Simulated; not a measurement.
## Formation energy and levels of the substitutional impurity Sb_N in GaN (P6_3mc)

Wanted: the transition levels of a substitutional impurity in GaN (P6_3mc), from a cell of 72 host atoms with 1 N taken out and 1 Sb put in.

Main program and level: unnamed code; place-levels on r2SCAN runs: charge-transition levels and formation energies with image-charge correction and potential alignment at the atomic sites; PAW set soft_1.

**What experiment says.**

“Thermoelectric Properties of GaN with Carrier Concentration Modulation: An Experimental and Theoretical Investigation” (2020, arxiv:2008.11387) quotes from earlier work for GaN, wurtzite (bulk crystal): band gap (direct gap at Gamma, literature experimental value) 3.4 eV [Rounded literature gap quoted in passing in the theory part; sample, method and …].

### 1. The starting structure

The cell holds 72 atoms: 36 Ga, 35 N and 1 Sb. Cell: a = 9.550 Å, b = 9.550 Å, c = 10.368 Å, α = 90.0°, β = 90.0°, γ = 120.0°. It derives from GaN (space group P6_3mc). Nearest the centre at fractional (0.556, 0.444, 0.438): Sb35 at 0.00 Å, Ga26 at 1.95 Å, Ga58 at 1.95 Å, Ga34 at 1.95 Å, Ga33 at 1.95 Å, N28 at 3.18 Å, N32 at 3.18 Å, N60 at 3.18 Å.

As a file:

```xyz
72
Lattice="9.5498 0.0000 0.0000 -4.7749 8.2704 0.0000 0.0000 0.0000 10.3677" Properties=species:S:1:pos:R:3 pbc="T T T"
Ga    1.5916    0.9189    2.5873
Ga    0.0000    1.8379    5.1792
N     1.5916    0.9189    4.5405
N     0.0000    1.8379    1.9486
Ga    1.5916    0.9189    7.7711
Ga    0.0000    1.8379   10.3630
N     1.5916    0.9189    9.7243
N     0.0000    1.8379    7.1324
Ga    0.0000    3.6757    2.5873
Ga   -1.5916    4.5947    5.1792
N     0.0000    3.6757    4.5405
N    -1.5916    4.5947    1.9486
Ga    0.0000    3.6757    7.7711
Ga   -1.5916    4.5947   10.3630
N     0.0000    3.6757    9.7243
N    -1.5916    4.5947    7.1324
Ga   -1.5916    6.4325    2.5873
Ga   -3.1833    7.3515    5.1792
N    -1.5916    6.4325    4.5405
N    -3.1833    7.3515    1.9486
Ga   -1.5916    6.4325    7.7711
Ga   -3.1833    7.3515   10.3630
N    -1.5916    6.4325    9.7243
N    -3.1833    7.3515    7.1324
Ga    4.7749    0.9189    2.5873
Ga    3.1833    1.8379    5.1792
N     4.7749    0.9189    4.5405
N     3.1833    1.8379    1.9486
Ga    4.7749    0.9189    7.7711
Ga    3.1833    1.8379   10.3630
N     4.7749    0.9189    9.7243
N     3.1833    1.8379    7.1324
Ga    3.1833    3.6757    2.5873
Ga    1.5916    4.5947    5.1792
Sb    3.1833    3.6757    4.5405
N     1.5916    4.5947    1.9486
Ga    3.1833    3.6757    7.7711
Ga    1.5916    4.5947   10.3630
N     3.1833    3.6757    9.7243
N     1.5916    4.5947    7.1324
Ga    1.5916    6.4325    2.5873
Ga    0.0000    7.3515    5.1792
N     1.5916    6.4325    4.5405
N     0.0000    7.3515    1.9486
Ga    1.5916    6.4325    7.7711
Ga    0.0000    7.3515   10.3630
N     1.5916    6.4325    9.7243
N     0.0000    7.3515    7.1324
Ga    7.9582    0.9189    2.5873
Ga    6.3665    1.8379    5.1792
N     7.9582    0.9189    4.5405
N     6.3665    1.8379    1.9486
Ga    7.9582    0.9189    7.7711
Ga    6.3665    1.8379   10.3630
N     7.9582    0.9189    9.7243
N     6.3665    1.8379    7.1324
Ga    6.3665    3.6757    2.5873
Ga    4.7749    4.5947    5.1792
N     6.3665    3.6757    4.5405
N     4.7749    4.5947    1.9486
Ga    6.3665    3.6757    7.7711
Ga    4.7749    4.5947   10.3630
N     6.3665    3.6757    9.7243
N     4.7749    4.5947    7.1324
Ga    4.7749    6.4325    2.5873
Ga    3.1833    7.3515    5.1792
N     4.7749    6.4325    4.5405
N     3.1833    7.3515    1.9486
Ga    4.7749    6.4325    7.7711
Ga    3.1833    7.3515   10.3630
N     4.7749    6.4325    9.7243
N     3.1833    7.3515    7.1324
```

Screening for the image-charge correction: ε∞ = (5.83, 5.83, 6.02), ε0 = (10.10, 10.10, 11.19), computed on the host (DFPT, PBEsol, on the r2SCAN cell), and a cell off the functional's own equilibrium shifts the ionic part.

The cell's shortest repeat is 9.5 Å.

### 2. Charge states

A transition level is the Fermi level at which two charge states cost the same, so each charge needs its own total energy, at its own relaxed structure.

Each atom starts 0.05 Å or so off its site in a random direction: a symmetric start keeps its symmetry, and would miss off-centre moves and Jahn–Teller distortions. Forces are taken at one point at (¼, ¼, ¼). The cell holds 1 electron more than the neutral one, with a uniform background that keeps it neutral on the whole. The electron count is odd, so at least one spin is unpaired; this run locks the moment at 1 μB.

The sampling was tested on the host first: at the k-points planned (1x1x1 shifted 0.25 0.25 0.25) its energy lies -0.023 eV an atom from the dense-mesh value, a large miss, so this sampling is coarse for the host.

One of the inputs; charge, spin and start change from state to state.

Contents of qm1_M1.relax/input.yaml:

```yaml
crystal:
  lattice:
    - [9.54981763, 0.0, 0.0]
    - [-4.77490882, 8.27038467, 0.0]
    - [0.0, 0.0, 10.36766323]
  atoms:
    - { symbol: Ga, position: [0.22222222, 0.11111111, 0.24955312] }
    - { symbol: Ga, position: [0.11111111, 0.22222222, 0.49955312] }
    - { symbol: "N", position: [0.22222222, 0.11111111, 0.43794688] }
    - { symbol: "N", position: [0.11111111, 0.22222222, 0.18794688] }
    - { symbol: Ga, position: [0.22222222, 0.11111111, 0.74955312] }
    - { symbol: Ga, position: [0.11111111, 0.22222222, 0.99955312] }
    - { symbol: "N", position: [0.22222222, 0.11111111, 0.93794688] }
    - { symbol: "N", position: [0.11111111, 0.22222222, 0.68794688] }
    - { symbol: Ga, position: [0.22222222, 0.44444444, 0.24955312] }
    - { symbol: Ga, position: [0.11111111, 0.55555556, 0.49955312] }
    - { symbol: "N", position: [0.22222222, 0.44444444, 0.43794688] }
    - { symbol: "N", position: [0.11111111, 0.55555556, 0.18794688] }
    - { symbol: Ga, position: [0.22222222, 0.44444444, 0.74955312] }
    - { symbol: Ga, position: [0.11111111, 0.55555556, 0.99955312] }
    - { symbol: "N", position: [0.22222222, 0.44444444, 0.93794688] }
    - { symbol: "N", position: [0.11111111, 0.55555556, 0.68794688] }
    - { symbol: Ga, position: [0.22222222, 0.77777778, 0.24955312] }
    - { symbol: Ga, position: [0.11111111, 0.88888889, 0.49955312] }
    - { symbol: "N", position: [0.22222222, 0.77777778, 0.43794688] }
    - { symbol: "N", position: [0.11111111, 0.88888889, 0.18794688] }
    - { symbol: Ga, position: [0.22222222, 0.77777778, 0.74955312] }
    - { symbol: Ga, position: [0.11111111, 0.88888889, 0.99955312] }
    - { symbol: "N", position: [0.22222222, 0.77777778, 0.93794688] }
    - { symbol: "N", position: [0.11111111, 0.88888889, 0.68794688] }
    - { symbol: Ga, position: [0.55555556, 0.11111111, 0.24955312] }
    - { symbol: Ga, position: [0.44444444, 0.22222222, 0.49955312] }
    - { symbol: "N", position: [0.55555556, 0.11111111, 0.43794688] }
    - { symbol: "N", position: [0.44444444, 0.22222222, 0.18794688] }
    - { symbol: Ga, position: [0.55555556, 0.11111111, 0.74955312] }
    - { symbol: Ga, position: [0.44444444, 0.22222222, 0.99955312] }
    - { symbol: "N", position: [0.55555556, 0.11111111, 0.93794688] }
    - { symbol: "N", position: [0.44444444, 0.22222222, 0.68794688] }
    - { symbol: Ga, position: [0.55555556, 0.44444444, 0.24955312] }
    - { symbol: Ga, position: [0.44444444, 0.55555556, 0.49955312] }
    - { symbol: Sb, position: [0.55555556, 0.44444444, 0.43794688] }
    - { symbol: "N", position: [0.44444444, 0.55555556, 0.18794688] }
    - { symbol: Ga, position: [0.55555556, 0.44444444, 0.74955312] }
    - { symbol: Ga, position: [0.44444444, 0.55555556, 0.99955312] }
    - { symbol: "N", position: [0.55555556, 0.44444444, 0.93794688] }
    - { symbol: "N", position: [0.44444444, 0.55555556, 0.68794688] }
    - { symbol: Ga, position: [0.55555556, 0.77777778, 0.24955312] }
    - { symbol: Ga, position: [0.44444444, 0.88888889, 0.49955312] }
    - { symbol: "N", position: [0.55555556, 0.77777778, 0.43794688] }
    - { symbol: "N", position: [0.44444444, 0.88888889, 0.18794688] }
    - { symbol: Ga, position: [0.55555556, 0.77777778, 0.74955312] }
    - { symbol: Ga, position: [0.44444444, 0.88888889, 0.99955312] }
    - { symbol: "N", position: [0.55555556, 0.77777778, 0.93794688] }
    - { symbol: "N", position: [0.44444444, 0.88888889, 0.68794688] }
    - { symbol: Ga, position: [0.88888889, 0.11111111, 0.24955312] }
    - { symbol: Ga, position: [0.77777778, 0.22222222, 0.49955312] }
    - { symbol: "N", position: [0.88888889, 0.11111111, 0.43794688] }
    - { symbol: "N", position: [0.77777778, 0.22222222, 0.18794688] }
    - { symbol: Ga, position: [0.88888889, 0.11111111, 0.74955312] }
    - { symbol: Ga, position: [0.77777778, 0.22222222, 0.99955312] }
    - { symbol: "N", position: [0.88888889, 0.11111111, 0.93794688] }
    - { symbol: "N", position: [0.77777778, 0.22222222, 0.68794688] }
    - { symbol: Ga, position: [0.88888889, 0.44444444, 0.24955312] }
    - { symbol: Ga, position: [0.77777778, 0.55555556, 0.49955312] }
    - { symbol: "N", position: [0.88888889, 0.44444444, 0.43794688] }
    - { symbol: "N", position: [0.77777778, 0.55555556, 0.18794688] }
    - { symbol: Ga, position: [0.88888889, 0.44444444, 0.74955312] }
    - { symbol: Ga, position: [0.77777778, 0.55555556, 0.99955312] }
    - { symbol: "N", position: [0.88888889, 0.44444444, 0.93794688] }
    - { symbol: "N", position: [0.77777778, 0.55555556, 0.68794688] }
    - { symbol: Ga, position: [0.88888889, 0.77777778, 0.24955312] }
    - { symbol: Ga, position: [0.77777778, 0.88888889, 0.49955312] }
    - { symbol: "N", position: [0.88888889, 0.77777778, 0.43794688] }
    - { symbol: "N", position: [0.77777778, 0.88888889, 0.18794688] }
    - { symbol: Ga, position: [0.88888889, 0.77777778, 0.74955312] }
    - { symbol: Ga, position: [0.77777778, 0.88888889, 0.99955312] }
    - { symbol: "N", position: [0.88888889, 0.77777778, 0.93794688] }
    - { symbol: "N", position: [0.77777778, 0.88888889, 0.68794688] }
  host:
    repeats: [3, 3, 2]
    atoms:
      - { symbol: Ga, position: [0.66666667, 0.33333333, 0.49910624] }
      - { symbol: Ga, position: [0.33333333, 0.66666667, 0.99910624] }
      - { symbol: "N", position: [0.66666667, 0.33333333, 0.87589376] }
      - { symbol: "N", position: [0.33333333, 0.66666667, 0.37589376] }
total_charge: -1
basis:
  ecutwfc: 500
  xc_grid: 2
hamiltonian:
  xc: r2scan
  pseudopotentials: { kind: paw, paw: { folder: soft_1 } }
kpoints:
  mp_grid: { grid: [1, 1, 1], shift: [0.25, 0.25, 0.25] }
magnetization:
  spin_polarized: true
  initial_magnetization: 1
  spin_locking: { lock_magnetization: hard }
scf:
  occupations: { method: fixed }
  max_iter: 60
output:
  forces: true
  charged_corrections:
    epsilon: [5.83, 5.83, 6.02]
    static_epsilon: [10.1, 10.1, 11.19]
    defect_position: [0.555556, 0.444444, 0.437947]
relax:
  f_tol: 0.02
  max_steps: 80
  random_displacement: { amplitude: 0.05, seed: 1922 }
checkpoint:
  write: "../qm1_M1.relax.run"
  compress: false
  write_wavefunctions: true
  write_every: 100000
```

The run is started by

```sh
$ dft run input.yaml --threads 4 --pin off --max-ram 15073MiB --backend cpu --events-out ev --progress --plain --runs-dir out
```

The relaxed structure is kept and the sampling changed to a 2×2×2 shifted mesh.

The run of this state that the levels use, under r2SCAN:

Contents of qm1_M1.point/input.yaml:

```yaml
crystal:
  checkpoint: "../qm1_M1.relax.run"
  host: checkpoint
total_charge: -1
basis:
  ecutwfc: 500
  xc_grid: 2
hamiltonian:
  xc: r2scan
  pseudopotentials: { kind: paw, paw: { folder: soft_1 } }
kpoints:
  mp_grid: { grid: [2, 2, 2], shift: [0.5, 0.5, 0.5] }
magnetization:
  spin_polarized: true
  initial_magnetization: 1
  spin_locking: { lock_magnetization: hard }
scf:
  occupations: { method: fermi_dirac, width: 0.01 }
  max_iter: 60
output:
  forces: true
  eigenvalues: true
  charged_corrections:
    epsilon: [5.83, 5.83, 6.02]
    static_epsilon: [10.1, 10.1, 11.19]
    defect_position: [0.555556, 0.444444, 0.437947]
  eigenstates: { localisation: true }
  populations: true
  efg: {}
  band_densities: [{ bands: [v1, v1] }, { bands: [c1, c1] }]
  write_density: true
  write_potential: true
  volumetric_format: npy
  elf: true
checkpoint:
  read: "../qm1_M1.relax.run"
  write: "../qm1_M1.point.run"
  compress: false
  write_wavefunctions: false
  write_every: 100000
```

Relaxations under r2SCAN at one point at (¼, ¼, ¼); times on 4 threads of Arm Neoverse V1, shared host:

| charge | moment (μB) | occupations | outcome | steps | largest displacement against the far atoms (Å) | time |
| --- | --- | --- | --- | --- | --- | --- |
| −1 | 1 | fixed | converged | 7 | 0.49 | 8.9 min |
| 0 | 0 | fixed | converged | 6 | 0.51 | 3.7 min |
| +1 | 1 | fixed | converged | 7 | 0.55 | 10 min |

Single points under r2SCAN at a 2×2×2 shifted mesh; times on 4 threads of Arm Neoverse V1, shared host:

| charge | moment (μB) | occupations | outcome | time |
| --- | --- | --- | --- | --- |
| −1 | 1 | fermi-dirac | converged | 8.9 min |
| 0 | 0 | fermi-dirac | converged | 3.6 min |
| +1 | 1 | fermi-dirac | converged | 1.9 h |

Distances (Å) from Sb35 to the nearest atoms after relaxation with r2SCAN:

| charge | moment (μB) | 1. | 2. | 3. | 4. | 5. | 6. |
| --- | --- | --- | --- | --- | --- | --- | --- |
| −1 | 1 | Ga 2.35 | Ga 2.36 | Ga 2.36 | Ga 2.38 | Ga 3.25 | N 3.25 |
| 0 | 0 | Ga 2.34 | Ga 2.35 | Ga 2.35 | Ga 2.37 | N 3.25 | N 3.26 |
| +1 | 1 | Ga 2.38 | Ga 2.38 | Ga 2.39 | Ga 2.43 | N 3.22 | N 3.22 |

(Continued in part 2 of 2.)

[Logs are printed without paths, hosts, clocks, repeated set-up lines and the standing remarks that a program may print on its own settings, such as how far it seeks lower states.]

[Hosts, paths, dates, database ids (printed as entryN), source tags and the programs' standing remarks are cut or masked in the printed files.]

[Where a table of states has a column of steps, it counts the stored structures, which are thinned; the runs took as many ionic steps or more.]

[A defect's name tells the site on which it was built; relaxed atoms can leave that site.]

[For some hosts the program warned that the k-mesh of the response run may be too coarse for force constants and the static dielectric constant; such warnings are not shown here.]
